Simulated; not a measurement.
# Tc of GePt (Pnma) from its phonons, part 2 of 2

What Tc do the phonons of GePt (Pnma) give, and how does it depend on μ*? The cell shown first is a relaxed one, from steps not shown here.

DFT PBE, scalar-relativistic, plane waves, PAW; PAW set soft_1.

So far, log mean phonon energy ħω_log (meV): step 2 (resistivity: q 2×3×2, k 6×9×4, scattering 8×12×8) 9.99.

**3. Electron–phonon run: q 2×4×2, k 6×8×6, scattering 12×16×8**

The next rung changes the q mesh, which sets the reach of the force constants and couplings; the k mesh of the density and its response; the scattering mesh, which samples the Fermi surface.

Contents of input.yaml:

```yaml
crystal:
  lattice:
    - [5.8106294146, 0.0, 0.0]
    - [0.0, 3.7683646212, 0.0]
    - [0.0, 0.0, 6.1629490459]
  atoms:
    - { symbol: Ge, position: [0.1862134098, 0.25, 0.5891374101] }
    - { symbol: Ge, position: [0.3137865902, 0.75, 0.0891374101] }
    - { symbol: Ge, position: [0.6862134098, 0.25, 0.9108625899] }
    - { symbol: Ge, position: [0.8137865902, 0.75, 0.4108625899] }
    - { symbol: Pt, position: [0.9979138969, 0.25, 0.1921197429] }
    - { symbol: Pt, position: [0.5020861031, 0.75, 0.6921197429] }
    - { symbol: Pt, position: [0.4979138969, 0.25, 0.3078802571] }
    - { symbol: Pt, position: [0.0020861031, 0.75, 0.8078802571] }
kpoints:
  mp_grid: { grid: [6, 8, 6] }
hamiltonian:
  xc: pbe
  pseudopotentials: { kind: paw, paw: { folder: soft_1 } }
scf:
  occupations: { method: methfessel_paxton, width: 0.2 }
output:
  eigenvalues: true
phonons:
  method: dfpt
  qmesh: [2, 4, 2]
  temperatures: { t_max: 1000, t_step: 50 }
  qpath:
    path:
      - [[0.0, 0.0, 0.0], [0.5, 0.0, 0.0], [0.5, 0.5, 0.0], [0.0, 0.5, 0.0], [0.0, 0.0, 0.0], [0.0, 0.0, 0.5], [0.5, 0.0, 0.5], [0.5, 0.5, 0.5], [0.0, 0.5, 0.5], [0.0, 0.0, 0.5]]
      - [[0.5, 0.0, 0.0], [0.5, 0.0, 0.5]]
    npoints: 6
  electrical_resistivity:
    mesh: [12, 16, 8]
    temperatures: [20.0, 50.0, 80.0, 100.0, 150.0, 200.0, 273.0, 300.0, 400.0, 500.0, 600.0, 800.0]
  superconductivity: { mesh: [12, 16, 8] }
```

Run with:

```
$ dft run input.yaml --threads 16 --pin off --max-ram 92160MiB --backend cuda --events-out ev --progress --plain --runs-dir out --max-vram 78GiB
```

Numbers of over 12 decimals in the logs are rounded to 6 here.

The program printed:

```text
[...]
Crystal: 8 atoms, lattice volume = 134.947 Å³
Basis set: ecut = 420 eV, 2623 PW (Γ), exchange–correlation on 80×60×96 points (8 copies of the dense FFT grid, shifted against one another)
Bands: 77, of which v1, the nominal top of the filled ones, is band 64 counted from 1 (63 counted from 0)
Symmetry: 8 space group operations
k-points: 80 of 288
[...]
SCF iter   1: F=—  HF=-67286.381801 eV  |F-HF|=—  |Δ(HF+E_count)|=         —  Δρ=1.01e-1  dr2=1.85e1  ethr=3.10e-3  ⟨swp⟩=4.9  Hψ=19237  notcnv=0
[...]
SCF iter   2: F=—  HF=-67283.506205 eV  |F-HF|=—  |Δ(HF+E_count)|=    2.88e0  S|Δr|=    0.00e0  Δρ=5.13e-2  dr2=4.94e0  ethr=3.10e-3  ⟨swp⟩=2.0  Hψ=9427  notcnv=0  defer=242
[...]
SCF iter  13: F=-67282.516008 eV  HF=-67282.516008 eV  |F-HF|=1.46e-11  |Δ(HF+E_count)|=  1.46e-11  S|Δr|=    0.00e0  Δρ=2.63e-8  dr2=1.35e-12  ethr=1.00e-12  ⟨swp⟩=10.8  Hψ=27325  notcnv=0
SCF 1 converged in 13 iterations: F = -67282.516008 eV  dr2 = 1.35e-12
[...]
SCF iter   2: F=—  HF=-67282.516008 eV  |F-HF|=—  |Δ(HF+E_count)|=   5.47e-4  S|Δr|=    0.00e0  Δρ=2.18e-7  dr2=4.92e-11  ethr=1.00e-12  ⟨swp⟩=3.8  Hψ=16768  notcnv=0
[...]
SCF iter   4: F=-67282.516008 eV  HF=-67282.516008 eV  |F-HF|=0.00e0  |Δ(HF+E_count)|=  1.46e-11  S|Δr|=    0.00e0  Δρ=8.97e-8  dr2=8.18e-12  ethr=1.00e-12  ⟨swp⟩=3.5  Hψ=15544  notcnv=0
SCF 2 converged in 4 iterations: F = -67282.516008 eV  dr2 = 8.18e-12
[...]
SCF 3 converged in 13 iterations: F = -67282.516008 eV  dr2 = 1.33e-12
[...]
SCF converged after 13 iterations
[...]
not converged in the mesh (λ_tr; the resistivity at 20 K by 16.93 %; the resistivity at 50 K by 13.21 %; the resistivity at 80 K by 11.86 %; the resistivity at 100 K by 11.43 %; the resistivity at 150 K by 10.83 %; the resistivity at 200 K by 10.44 %; the resistivity at 273 K by 9.95 %; the resistivity at 300 K by 9.77 %; the resistivity at 400 K by 9.10 %; the resistivity at 500 K by 8.45 %; the resistivity at 600 [...]
  vibrations of 16 cells: unjudged by the run; compare a larger repeat
[...]
--- Superconductivity: potentials and phonons of a 2×4×2 supercell ---
           mesh         λ    ħω_log (meV)  μ* declared at (meV)
        12×16×8    0.3773           9.947               12.286
          6×8×4    0.3802          10.108               12.473
  λ by the species' shares of the modes' patterns: Ge 0.0960, Pt 0.2813
[...]
0.08      0.562         0.572         0.519         0.519         0.590         0.590          0.590
      0.10      0.341         0.346         0.307         0.308         0.365         0.366          0.366
      0.12      0.186         0.188         0.165         0.165         0.209         0.209          0.209
      0.13      0.130         0.132         0.116         0.116         0.153         0.153          0.153
      0.14      0.087         0.089    none_found    none_found         0.109         0.109          0.109
      0.16      0.033         0.034    none_found    none_found    none_found    none_found     none_found
      0.20      0.002         0.002    none_found    none_found    none_found    none_found     none_found
  none_found: no transition down to 0.1 K
[...]
not converged in the mesh (the transition temperature): between neighbouring meshes, the two finest first, λ moves by 0.76 % and the anisotropic transition temperature over the full bandwidth at μ* = 0.13 by 6.73 %; converged means that the two finest part by at most 2.00 % and 5.00 %
  vibrations of 16 cells: unjudged by the run; compare a larger repeat
[...]
```

It took 3.3 min on 1 × NVIDIA GB200 with 16 threads of Arm Neoverse V2, shared host; peak memory 9.4 GiB; 24 min of CPU time.

Numbers from this step:

```yaml
zero_point_energy: 0.1955 eV/cell
highest_frequency_solved_or_plainly_interpolated: 241.4 cm⁻¹
resistivity_at_300_k: 26.51 μΩ cm, mean of the axes
coupling_constant_lambda: 0.3773
density_of_states_at_the_fermi_level: 1.066 states/eV a spin and cell
log_mean_phonon_energy_omega_log: 9.947 meV
transport_coupling_constant_lambda_tr: 0.4584, 0.3744, 0.387 (xx, yy, zz)
drude_plasma_energy: 4.029, 4.663, 4.07 eV (xx, yy, zz)
resistivity_times_mean_free_path: 19.65, 16.49, 20.51 × 10⁻¹⁶ Ω m² (xx, yy, zz)
second_moment_phonon_energy_omega: 12.29 meV
```

An empty cell: under 1 mK by a formula, or no transition down to the floor of the Eliashberg search. Transition temperatures:

```csv
μ*,McMillan Tc (K),Allen–Dynes Tc (K),isotropic Fermi-surface Tc (K),isotropic full bandwidth Tc (K),anisotropic Fermi-surface Tc (K),anisotropic full bandwidth Tc (K),anisotropic narrow window Tc (K)
0.08,0.562,0.572,0.519,0.519,0.59,0.59,0.59
0.1,0.341,0.346,0.307,0.308,0.365,0.366,0.366
0.12,0.186,0.188,0.165,0.165,0.209,0.209,0.209
0.13,0.13,0.132,0.116,0.116,0.153,0.153,0.153
0.14,0.0874,0.0885,-,-,0.109,0.109,0.109
0.16,0.0335,0.0338,-,-,-,-,-
0.2,0.00165,0.00166,-,-,-,-,-
```

The Eliashberg function α²F has structure finer than the step of the table below, so its rows give means over 1 meV, whole bins alone (the curve runs from 0.117 to 29.8 meV). Peaks (meV: height): α²F 8.5: 0.340, 12.3: 0.219, 13.7: 0.169, 16.7: 0.064, 28.1: 0.106; α²F tr 8.5: 0.384, 12.0: 0.227, 13.7: 0.198, 16.7: 0.0679, 28.1: 0.0927.

The Eliashberg function α²F by phonon energy; means over each step:

```csv
phonon energy (meV),α²F,α²F tr
1,5.5e-5,1.1e-5
2,9.5e-4,4.5e-4
3,0.00308,0.00219
4,0.00864,0.00772
5,0.0415,0.0459
6,0.0754,0.0925
7,0.112,0.124
8,0.253,0.278
9,0.243,0.257
10,0.170,0.187
11,0.134,0.144
12,0.187,0.199
13,0.136,0.151
14,0.0953,0.108
15,0.0144,0.0153
16,0.0434,0.0444
17,0.0559,0.0556
18,0.0313,0.0296
19,0.0269,0.0257
20,0.0234,0.0255
21,0.0229,0.0234
22,0.0349,0.0314
23,0.0492,0.0521
24,0.0459,0.0482
25,0.0400,0.0370
26,0.0259,0.0224
27,0.0568,0.0538
28,0.0793,0.0720
29,0.0638,0.0666
```

The Eliashberg function α²F has structure finer than the step of the table below, so its rows give means over 1 meV, whole bins alone (the curve runs from 0.117 to 29.8 meV). Peaks (meV: height): α²F 8.5: 0.340, 12.3: 0.219, 13.7: 0.169, 16.7: 0.064, 28.1: 0.106; Ge 8.5: 0.056, 12.3: 0.0312, 13.7: 0.0382, 16.2: 0.0444, 22.8: 0.0459, 27.2: 0.0623, 28.1: 0.0973; Pt 8.5: 0.284, 12.3: 0.188.

Eliashberg function α²F against phonon energy; means over each step:

```csv
phonon energy (meV),α²F,Ge,Pt
1,5.5e-5,1.1e-5,4.4e-5
2,9.5e-4,2.5e-4,7.2e-4
3,0.00308,8.1e-4,0.00229
4,0.00864,0.00207,0.00659
5,0.0415,0.00703,0.0345
6,0.0754,0.0118,0.0636
7,0.112,0.0172,0.0947
8,0.253,0.0390,0.214
9,0.243,0.0366,0.206
10,0.170,0.0255,0.144
11,0.134,0.0194,0.114
12,0.187,0.0241,0.163
13,0.136,0.0227,0.113
14,0.0953,0.0214,0.0739
15,0.0144,0.00516,0.00918
16,0.0434,0.0324,0.0109
17,0.0559,0.0394,0.0166
18,0.0313,0.0260,0.00524
19,0.0269,0.0233,0.00365
20,0.0234,0.0203,0.00315
21,0.0229,0.0191,0.00373
22,0.0349,0.0300,0.00494
23,0.0492,0.0411,0.00806
24,0.0459,0.0384,0.00750
25,0.0400,0.0341,0.00588
26,0.0259,0.0224,0.00354
27,0.0568,0.0484,0.00838
28,0.0793,0.0719,0.00747
29,0.0638,0.0583,0.00553
```

Anisotropic full-bandwidth solution, weighted at the Fermi level. Gaps:

```csv
mu*,T (K),mean gap (meV),5 % (meV),95 % (meV),mean Z
0.1,0.0914,0.0527,0.0391,0.0684,1.38
0.1,0.183,0.0501,0.0371,0.065,1.38
0.1,0.274,0.0402,0.0298,0.0521,1.38
0.1,0.329,0.0271,0.0201,0.0351,1.38
0.13,0.0382,0.0216,0.015,0.0293,1.38
0.13,0.0765,0.0205,0.0143,0.0278,1.38
0.13,0.115,0.0164,0.0114,0.0222,1.38
0.13,0.138,0.011,0.00769,0.0149,1.38
```

dTc/da2F against phonon energy:

```csv
phonon energy (meV),dTc/da2F (K/meV)
1,-
2,1.96
3,1.48
4,1.19
5,0.996
6,0.855
7,0.748
8,0.664
9,0.596
10,0.540
11,0.492
12,0.452
13,0.417
14,0.386
15,0.359
16,0.336
17,0.315
18,0.297
19,0.279
20,0.264
21,0.250
22,0.238
23,0.226
24,0.215
25,0.205
26,0.196
27,0.188
28,0.180
29,0.172
```

The share of the Fermi-level states by lambda of a state:

```csv
lambda of a state,share of the Fermi-level states
0.257,1.0e-4
0.273,0.0112
0.290,0.0404
0.306,0.0568
0.322,0.132
0.338,0.113
0.354,0.0999
0.370,0.113
0.387,0.0764
0.403,0.13
0.419,0.0513
0.435,0.0374
0.451,0.0659
0.467,0.0096
0.484,0.0211
0.500,0.0075
0.516,8.0e-4
0.532,0.0017
0.548,0.0147
0.564,0.0139
0.581,0.0031
0.597,0
0.613,1.0e-4
0.629,1.0e-4
```

**4. What came out**

```
meshes                                 : q 2×4×2, k 6×8×6, scattering 12×16×8
coupling constant λ                    : 0.377
log mean phonon energy ħω_log          : 9.95 meV
Allen–Dynes Tc at μ* = 0.1             : 0.346 K
Allen–Dynes Tc at μ* = 0.13            : 0.132 K
anisotropic Eliashberg Tc at μ* = 0.1  : 0.366 K
anisotropic Eliashberg Tc at μ* = 0.13 : 0.153 K
```

In words: In the last run (PBE, q 2×4×2, k 6×8×6, scattering 12×16×8), with λ = 0.38 and ħω_log = 9.95 meV, Tc at μ* = 0.13 is 0.13 K by McMillan's formula, 0.13 K by Allen and Dynes's and 0.15 K by the anisotropic Eliashberg equations. Allen and Dynes's formula meets the measured 0.4 K at μ* near 0.09. Raising μ* from 0.10 to 0.16 lowers the Allen–Dynes value from 0.35 to 0.034 K. The mean gap at a quarter of Tc gives 2Δ/k_B Tc = 3.28, against 3.53 in weak-coupling theory. The gap spreads from 0.015 to 0.029 meV over nine tenths of the Fermi surface. By the run's own test the transition temperature is not converged in the fine mesh. The run's transport test calls it not converged in the mesh; ρ(300 K) moves by 10 % in the component that moves most. λ of these runs moves by 1 to 9 % between their two finest meshes, and Tc by more, so small gaps between the runs or to the measured value rank nothing. Over the runs, λ takes the values 0.379 and 0.377, in the order shown. No spin–orbit coupling, which matters for Pt. μ* is a typed number, phonons are harmonic, and spin fluctuations are left out; at μ* = 0.13 McMillan's formula turns 1 % in λ into about 8.8 % in Tc.

Comparison with the measured values:

| quantity | measured | Allen–Dynes, PBE, q 2×3×2, fine 8×12×8 | Eliashberg, PBE, q 2×3×2, fine 8×12×8 | Allen–Dynes, PBE, q 2×4×2, fine 12×16×8 | Eliashberg, PBE, q 2×4×2, fine 12×16×8 |
| --- | --- | --- | --- | --- | --- |
| superconducting transition temperature (μ* = 0.13) (kelvin) | 0.4 | 0.14 (-65.8 %) | 0.16 (-59.2 %) | 0.13 (-67.0 %) | 0.15 (-61.8 %) |

Measured values from arxiv:1803.07238 (2018).

**Verdict.** For the superconducting transition temperature, of the levels listed nearest comes Eliashberg, PBE, q 2×3×2, fine 8×12×8 (-59.2 %, a clear miss) and farthest Allen–Dynes, PBE, q 2×4×2, fine 12×16×8 (-67.0 %, a clear miss). Limits of convergence are named above.

[Logs are printed without paths, hosts, clocks, repeated set-up lines and the standing remarks that a program may print on its own settings, such as how far it seeks lower states.]

[Hosts, paths, dates, database ids (printed as entryN), source tags and the programs' standing remarks are cut or masked in the printed files.]
